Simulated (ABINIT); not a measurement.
# How the form of the self-energy moves the gap of Al2O3 (R-3), part 2 of 3

Aim: compare treatments of exchange, screening and correlation for the gap of Al2O3 (R-3).

ABINIT 10.8.3; LDA and many-body steps on it, plane waves. Known limits of the many-body steps: not at the basis limit; coarse k mesh.

So far. Step 5 (G0W0, Hybertsen-Louie plasmon pole): Against G0W0 in ABINIT (2×2×2 mesh, 91 bands, screening to 122.5 eV, Godby-Needs plasmon pole), the gap moves by +0.149 eV. Step 6 (G0W0, von der Linden-Horsch plasmon pole): Against G0W0 in ABINIT (2×2×2 mesh, 91 bands, screening to 122.5 eV, Godby-Needs plasmon pole), the gap moves by +0.079 eV.

## 7. G0W0, Engel-Farid plasmon pole

Level of this step: G0W0 on LDA, plane waves, norm-conserving pseudopotentials (ABINIT).

run.abi

```
acell 3*1.0 Angstrom
rprim 
  2.398800013908 1.384947833785 4.462708699993
  -2.398800013908 1.384947833785 4.462708699993
  0.000000000000 -2.769895667501 4.462708700014
ntypat 2
znucl 13 8
natom 10
typat 1 1 1 1 2 2 2 2 2 2
xred 
  0.000000000000 0.000000000000 0.000000000000
  0.500000000000 0.500000000000 0.500000000000
  0.693198150000 0.693198150000 0.693198150000
  0.306801850000 0.306801850000 0.306801850000
  0.396037710000 0.107972520000 0.720361470000
  0.892027480000 0.279638530000 0.603962290000
  0.279638530000 0.603962290000 0.892027480000
  0.720361470000 0.396037710000 0.107972520000
  0.107972520000 0.720361470000 0.396037710000
  0.603962290000 0.892027480000 0.279638530000
pp_dirpath "pseudos"
pseudos "Al.upf, O.upf"
ecut 36
ngkpt 2 2 2
nshiftk 1
shiftk 0 0 0
kptopt 1
chksymbreak 0
istwfk *1
occopt 1
irdwfk 1
optdriver 4
nband 91
gwcalctyp 0
ecutsigx 36
symsigma 1
nkptgw 1
kptgw 
  0.0000000000 0.0000000000 0.0000000000
bdgw 
  23 26
ecuteps 4.5
irdscr 1
ppmodel 4
indata_prefix "in"
outdata_prefix "out"
tmpdata_prefix "tmp"
```

Started as:

```console
$ OMP_NUM_THREADS=1 mpirun -n 4 abinit run.abi > log
```

The log of the run:

```text
.Version 10.8.3 of ABINIT. v10.8.2 released Aug 2026.

 Symmetries : space group R-3 (#148); Bravais hR (rhombohedral)
[... echo of the input left out ...]
== DATASET  1 ==================================================================
-   mpi_nproc: 4, omp_nthreads: 1 (-1 if OMP is not activated)

--- !DatasetInfo
iteration_state: {dtset: 1, }
dimensions: {natom: 10, nkpt: 4, mband: 91, nsppol: 1, nspinor: 1, nspden: 1, mpw: 6226, }
cutoff_energies: {ecut:  36.0, pawecutdg:  -1.0, }
[...]
24   4.754 -20.034 -25.114   4.399   0.835  -0.197 -20.603  -0.569   4.186
       25  10.799 -13.603  -8.392  -3.101   0.872  -0.146 -11.762   1.841  12.640
       26  13.646 -11.983  -6.257  -3.370   0.876  -0.142  -9.919   2.064  15.710

== END DATASET(S) ==============================================================
================================================================================

 -outvars: echo values of variables after computation  --------
           etotal      0.0000000000E+00
            nband          91
             nkpt           4
          spgroup         148
 [... the other variables as echoed above ...]

 Calculation completed.
```

The job ended after 5.7 s (4 MPI ranks of Arm Neoverse N1, shared host; peak memory 0.62 GiB; 22 s of CPU time).

This step gave:

```yaml
g0w0_gap_on_the_points_computed: 8.454 eV
starting_gap_on_the_mesh: 6.045 eV
k_of_the_valence_top: 0, 0, 0
k_of_the_conduction_bottom: 0, 0, 0
least_direct_g0w0_gap_on_the_computed_points: 8.454 eV
```

Against G0W0 in ABINIT (2×2×2 mesh, 91 bands, screening to 122.5 eV, Godby-Needs plasmon pole), the gap moves by −0.022 eV.

## 8. One-shot SEX

This step: one-shot SEX on LDA, plane waves, norm-conserving pseudopotentials.

Edit run.abi of step 7 so:

```diff
@@ -33,3 +33,3 @@
 nband 91
-gwcalctyp 0
+gwcalctyp 6
 ecutsigx 36
@@ -43,3 +43,2 @@
 irdscr 1
-ppmodel 4
 indata_prefix "in"
```

The log of the run:

```text
.Version 10.8.3 of ABINIT. v10.8.2 released Aug 2026.

 Symmetries : space group R-3 (#148); Bravais hR (rhombohedral)
[... echo of the input left out ...]
== DATASET  1 ==================================================================
-   mpi_nproc: 4, omp_nthreads: 1 (-1 if OMP is not activated)

--- !DatasetInfo
iteration_state: {dtset: 1, }
dimensions: {natom: 10, nkpt: 4, mband: 91, nsppol: 1, nspinor: 1, nspden: 1, mpw: 6226, }
cutoff_energies: {ecut:  36.0, pawecutdg:  -1.0, }
[...]
24   4.754 -20.034 -25.114  12.462   1.000   0.000 -12.652   7.382  12.136
       25  10.799 -13.603  -8.392   3.733   1.000   0.000  -4.659   8.944  19.743
       26  13.646 -11.983  -6.257   2.608   1.000   0.000  -3.649   8.334  21.980

== END DATASET(S) ==============================================================
================================================================================

 -outvars: echo values of variables after computation  --------
           etotal      0.0000000000E+00
            nband          91
             nkpt           4
          spgroup         148
 [... the other variables as echoed above ...]

 Calculation completed.
```

Run time: 3.8 s. Hardware: 4 MPI ranks; peak memory 0.59 GiB.

Numbers from this step:

| Item | Value |
| --- | --- |
| quasiparticle gap on the points computed | 7.607 eV |
| starting gap on the mesh | 6.045 eV |
| k of the valence top | 0, 0, 0 |
| k of the conduction bottom | 0, 0, 0 |
| least direct quasiparticle gap on the computed points | 7.607 eV |

Against G0W0 in ABINIT (2×2×2 mesh, 91 bands, screening to 122.5 eV, Godby-Needs plasmon pole), the gap moves by −0.869 eV.

## 9. One-shot COHSEX

This step: one-shot COHSEX on LDA, plane waves, norm-conserving pseudopotentials.

Edit run.abi of step 8 so:

```diff
@@ -33,3 +33,3 @@
 nband 91
-gwcalctyp 6
+gwcalctyp 7
 ecutsigx 36
```

The log of the run:

```text
.Version 10.8.3 of ABINIT. v10.8.2 released Aug 2026.

 Symmetries : space group R-3 (#148); Bravais hR (rhombohedral)
[... echo of the input left out ...]
== DATASET  1 ==================================================================
-   mpi_nproc: 4, omp_nthreads: 1 (-1 if OMP is not activated)

--- !DatasetInfo
iteration_state: {dtset: 1, }
dimensions: {natom: 10, nkpt: 4, mband: 91, nsppol: 1, nspinor: 1, nspden: 1, mpw: 6226, }
cutoff_energies: {ecut:  36.0, pawecutdg:  -1.0, }
[...]
24   4.754 -20.034 -25.114   2.307   1.000   0.000 -22.807  -2.773   1.981
       25  10.799 -13.603  -8.392  -4.227   1.000   0.000 -12.619   0.984  11.783
       26  13.646 -11.983  -6.257  -4.634   1.000   0.000 -10.891   1.092  14.738

== END DATASET(S) ==============================================================
================================================================================

 -outvars: echo values of variables after computation  --------
           etotal      0.0000000000E+00
            nband          91
             nkpt           4
          spgroup         148
 [... the other variables as echoed above ...]

 Calculation completed.
```

Elapsed: 3.8 s, on 4 MPI ranks; peak memory 0.59 GiB.

This step gave:

- quasiparticle gap on the points computed: 9.802 eV
- starting gap on the mesh: 6.045 eV
- k of the valence top: 0, 0, 0
- k of the conduction bottom: 0, 0, 0
- least direct quasiparticle gap on the computed points: 9.802 eV

Against G0W0 in ABINIT (2×2×2 mesh, 91 bands, screening to 122.5 eV, Godby-Needs plasmon pole), the gap moves by +1.326 eV.

## 10. One-shot Hartree-Fock

This step: one-shot Hartree-Fock on LDA, plane waves, norm-conserving pseudopotentials.

Edit run.abi of step 9 so:

```diff
@@ -32,4 +32,4 @@
 optdriver 4
-nband 91
-gwcalctyp 7
+nband 28
+gwcalctyp 5
 ecutsigx 36
@@ -41,4 +41,4 @@
   23 26
-ecuteps 4.5
-irdscr 1
+ixc_sigma 40
+fftgw 31
 indata_prefix "in"
```

The log of the run:

```text
.Version 10.8.3 of ABINIT. v10.8.2 released Aug 2026.

 Symmetries : space group R-3 (#148); Bravais hR (rhombohedral)
[... echo of the input left out ...]
== DATASET  1 ==================================================================
-   mpi_nproc: 4, omp_nthreads: 1 (-1 if OMP is not activated)

--- !DatasetInfo
iteration_state: {dtset: 1, }
dimensions: {natom: 10, nkpt: 4, mband: 28, nsppol: 1, nspinor: 1, nspden: 1, mpw: 6226, }
cutoff_energies: {ecut:  36.0, pawecutdg:  -1.0, }
[...]
24   4.754 -20.034 -25.114   0.000   1.000   0.000 -25.114  -5.080  -0.326
       25  10.799 -13.603  -8.392   0.000   1.000   0.000  -8.392   5.211  16.011
       26  13.646 -11.983  -6.257   0.000   1.000   0.000  -6.257   5.726  19.372

== END DATASET(S) ==============================================================
================================================================================

 -outvars: echo values of variables after computation  --------
           etotal      0.0000000000E+00
            nband          28
             nkpt           4
          spgroup         148
 [... the other variables as echoed above ...]

 Calculation completed.
```

Run time: 3.9 s. Hardware: 4 MPI ranks; peak memory 0.65 GiB.

This step gave:

| Property | Result |
| --- | --- |
| quasiparticle gap on the points computed | 16.34 eV |
| starting gap on the mesh | 6.045 eV |
| k of the valence top | 0, 0, 0 |
| k of the conduction bottom | 0, 0, 0 |
| least direct quasiparticle gap on the computed points | 16.34 eV |

Against G0W0 in ABINIT (2×2×2 mesh, 91 bands, screening to 122.5 eV, Godby-Needs plasmon pole), the gap moves by +7.861 eV.

## 11. Screening, 2×2×2 mesh, 91 bands, screening to 122.5 eV

This step: RPA screening on LDA, plane waves, norm-conserving pseudopotentials.

Edit run.abi of step 10 so:

```diff
@@ -31,14 +31,14 @@
 irdwfk 1
-optdriver 4
-nband 28
-gwcalctyp 5
-ecutsigx 36
-symsigma 1
-nkptgw 1
-kptgw 
-  0.0000000000 0.0000000000 0.0000000000
-bdgw 
-  23 26
-ixc_sigma 40
-fftgw 31
+optdriver 3
+nband 91
+ecuteps 4.5
+inclvkb 2
+awtr 1
+symchi 1
+gwcalctyp 2
+nfreqre 16
+freqremax 40 eV
+nfreqim 8
+spmeth 1
+nomegasf 120
 indata_prefix "in"
```

The log of the run:

```text
.Version 10.8.3 of ABINIT. v10.8.2 released Aug 2026.

 Symmetries : space group R-3 (#148); Bravais hR (rhombohedral)
[... echo of the input left out ...]
== DATASET  1 ==================================================================
-   mpi_nproc: 4, omp_nthreads: 1 (-1 if OMP is not activated)

--- !DatasetInfo
iteration_state: {dtset: 1, }
dimensions: {natom: 10, nkpt: 4, mband: 91, nsppol: 1, nspinor: 1, nspden: 1, mpw: 6226, }
cutoff_energies: {ecut:  36.0, pawecutdg:  -1.0, }
electrons: {nelect:   4.80000000E+01, charge:   0.00000000E+00, occopt:   1.00000000E+00, tsmear:   1.00000000E-02, }

 SCREENING: Calculation of the susceptibility and dielectric matrices

 Based on a program developped by R.W. Godby, V. Olevano, G. Onida, and L. Reining.
 Incorporated in ABINIT by V. Olevano, G.-M. Rignanese, and M. Torrent.
.Using double precision arithmetic ; gwpc =  8

[... cell and pseudopotentials left out ...]
--------------------------------------------------------------------------------

 ==== K-mesh for the wavefunctions ====
 Number of points in the irreducible wedge :     4
[... list of points left out ...]
 Together with  6 symmetry operations and time-reversal symmetry
 yields     8 points in the full Brillouin Zone.

 ==== Q-mesh for the screening function ====
 Number of points in the irreducible wedge :     4
[... list of points left out ...]
 Together with  6 symmetry operations and time-reversal symmetry
 yields     8 points in the full Brillouin Zone.

 setmesh: FFT mesh size selected  =    40x   40x   40
          total number of points  =        64000

 vcoul_init : cutoff-mode = AUXILIARY_FUNCTION
 q-points for optical limit:   1
     1)      0.000010    0.000020    0.000030

- screening: taking advantage of time-reversal symmetry
- Maximum band index for partially occupied states nbvw = 24
- Remaining bands to be divided among processors   nbcw = 67
- Number of bands treated by each node ~16

 Number of electrons calculated from density =   48.0000; Expected =   48.0000
 average of density, n =  0.079959
 r_s =    1.4400
 omega_plasma =   27.2765 [eV]

 calculating chi0 at frequencies [eV] :
  1    0.000000E+00    0.000000E+00
  2    2.666667E+00    0.000000E+00
  3    5.333333E+00    0.000000E+00
[...]
23    0.000000E+00    6.946860E+01
 24    0.000000E+00    9.781255E+01

--------------------------------------------------------------------------------
  q-point number  1        q = ( 0.000000, 0.000000, 0.000000) [r.l.u.]
--------------------------------------------------------------------------------
[... chi0 elements left out ...]
  [... further frequencies ...]

 No. of calculated frequencies >  15, stop printing
 For q-point:  0.000010 0.000020 0.000030
  dielectric constant =   3.0402
  dielectric constant without local fields =   3.2794

  Average fulfillment of the sum rule on Im[epsilon] for q-point    1 :     43.42  [%]
[... wings left out ...]
  q-point number  2        q = ( 0.500000, 0.000000, 0.000000) [r.l.u.]
--------------------------------------------------------------------------------
[... chi0 elements left out ...]
  [... further frequencies ...]

 No. of calculated frequencies >  15, stop printing
  Average fulfillment of the sum rule on Im[epsilon] for q-point    2 :     51.18  [%]

 [... 2 further q-points ...]
```

Run time: 49 s. Hardware: 4 MPI ranks; peak memory 1.6 GiB; 3.3 min of CPU time.

This step gave:

```
ε∞ with local fields, on this mesh, along the program's q direction : 3.040
the same without local fields                                       : 3.279
plasma frequency                                                    : 27.28 eV
plane waves in the screening matrix                                 : 285
```

## 12. G0W0, contour deformation

This step: G0W0 on LDA, plane waves, norm-conserving pseudopotentials.

Edit run.abi of step 11 so:

```diff
@@ -31,14 +31,14 @@
 irdwfk 1
-optdriver 3
+optdriver 4
 nband 91
+gwcalctyp 2
+ecutsigx 36
+symsigma 1
+nkptgw 1
+kptgw 
+  0.0000000000 0.0000000000 0.0000000000
+bdgw 
+  23 26
 ecuteps 4.5
-inclvkb 2
-awtr 1
-symchi 1
-gwcalctyp 2
-nfreqre 16
-freqremax 40 eV
-nfreqim 8
-spmeth 1
-nomegasf 120
+irdscr 1
 indata_prefix "in"
```

The log of the run:

```text
.Version 10.8.3 of ABINIT. v10.8.2 released Aug 2026.

 Symmetries : space group R-3 (#148); Bravais hR (rhombohedral)
[... echo of the input left out ...]
== DATASET  1 ==================================================================
-   mpi_nproc: 4, omp_nthreads: 1 (-1 if OMP is not activated)

--- !DatasetInfo
iteration_state: {dtset: 1, }
dimensions: {natom: 10, nkpt: 4, mband: 91, nsppol: 1, nspinor: 1, nspden: 1, mpw: 6226, }
cutoff_energies: {ecut:  36.0, pawecutdg:  -1.0, }
[...]
24   4.754 -20.034 -25.114   4.388   0.816  -0.226 -20.599  -0.565   4.190
[...]
26  13.646 -11.983  -6.257  -3.311   0.860  -0.163  -9.906   2.077  15.723
       26   0.000   0.000   0.000  -0.000   0.000   0.000  -0.000  -0.000  -0.000

== END DATASET(S) ==============================================================
================================================================================

 -outvars: echo values of variables after computation  --------
           etotal      0.0000000000E+00
            nband          91
             nkpt           4
          spgroup         148
 [... the other variables as echoed above ...]

 Calculation completed.
```

The job ended after 5.6 s (4 MPI ranks; peak memory 0.6 GiB).

This step gave:

```
G0W0 gap on the points computed              : 8.492 eV
starting gap on the mesh                     : 6.045 eV
k of the valence top                         : 0, 0, 0
k of the conduction bottom                   : 0, 0, 0
least direct G0W0 gap on the computed points : 8.492 eV
```

Against G0W0 in ABINIT (2×2×2 mesh, 91 bands, screening to 122.5 eV, Godby-Needs plasmon pole), the gap moves by +0.016 eV.

(Part 2 of 3 ends here.)

[Paths, hosts, dates, memory and timing lines, banners, echoed tables and standing remarks are left out of the program output.]

[Logs are printed without paths, hosts, clocks, repeated set-up lines and the standing remarks that a program may print on its own settings, such as how far it seeks lower states.]

[Runs of the session that timed out or met a known fault of the program may be left out.]

[Hosts, paths, dates, database ids (printed as entryN), source tags and the programs' standing remarks are cut or masked in the printed files.]

[G0W0 gaps are taken among the corrected bands and points alone; a level outside them can change the order at an edge.]

[Where the unnamed code stands beside ABINIT at settings called matched, ABINIT's density can come from a denser mesh and the files from another edition; pairs whose starting gaps differed by over 0.03 eV were left out, so agreement reads better than it is.]
